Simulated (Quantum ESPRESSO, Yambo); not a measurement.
Two runs on CsH (Fm-3m).

The database entry behind the starting cell differs from later determinations by our own check (0.1 to 0.3 % short, probably kX units), so it need not match the best structure at ambient conditions.

The structure is cubic, space group Fm-3m (No. 225). Conventional cell: a = 6.376 Å, b = 6.376 Å, c = 6.376 Å, α = 90.00°, β = 90.00°, γ = 90.00°. Nearest to Cs lie 6 H at 3.19 Å. Nearest to H lie 6 Cs at 3.19 Å. Farther neighbours are not listed.

```xyz
2
Lattice="0.0000 3.1880 3.1880 3.1880 0.0000 3.1880 3.1880 3.1880 0.0000" Properties=species:S:1:pos:R:3 pbc="T T T"
Cs    0.0000    0.0000    0.0000
H     3.1880    3.1880    3.1880
```

The cell and positions come from the Crystallography Open Database and are kept as given unless a step says otherwise. Spin-orbit coupling is left out unless a run names it.

The first (Yambo, G0W0 on PBEsol, norm-conserving files, 4×4×4 mesh, 242 bands, screening to 217.7 eV, Godby-Needs plasmon pole) moved the gap on the mesh from 2.15 eV to 4.34 eV.

Question: What gap does the second give (Yambo, one-shot COHSEX on PBEsol, norm-conserving files, 4×4×4 mesh, 242 bands, screening to 217.7 eV, static)?

5.68 eV, that is +1.34 eV from the first. The static limit lacks the factor Z and usually overshoots.

In the one-shot COHSEX run levels were corrected at 2 k points alone, so a gap called «on the mesh» is the least over those, and an edge elsewhere would be missed.

The many-body steps are scalar-relativistic: spin-orbit coupling is not in them.

Wall times in the study that this comes from, which may hold more runs than are used here (PBEsol, CsH, 2 atoms, cutoff 64 Ry), all on 4 MPI ranks of Arm Neoverse V2, shared host:

| program | run | k-mesh | bands | wall time |
| --- | --- | --- | --- | --- |
| Quantum ESPRESSO's pw.x | SCF | 6×6×6 | – | 3.5 s |
| Quantum ESPRESSO's pw.x | states at fixed density | 4×4×4 | 586 | 86 s |

Each time is that of one step. Some steps read the files of earlier runs, which need not all be listed here.

[Paths, hosts, dates, memory and timing lines, banners, echoed tables and standing remarks are left out of the program output.]

[Logs are printed without paths, hosts, clocks, repeated set-up lines and the standing remarks that a program may print on its own settings, such as how far it seeks lower states.]

[Runs of the session that timed out or met a known fault of the program may be left out.]

[Hosts, paths, dates, database ids (printed as entryN), source tags and the programs' standing remarks are cut or masked in the printed files.]

[This study's Quantum ESPRESSO runs used version 7.5.]
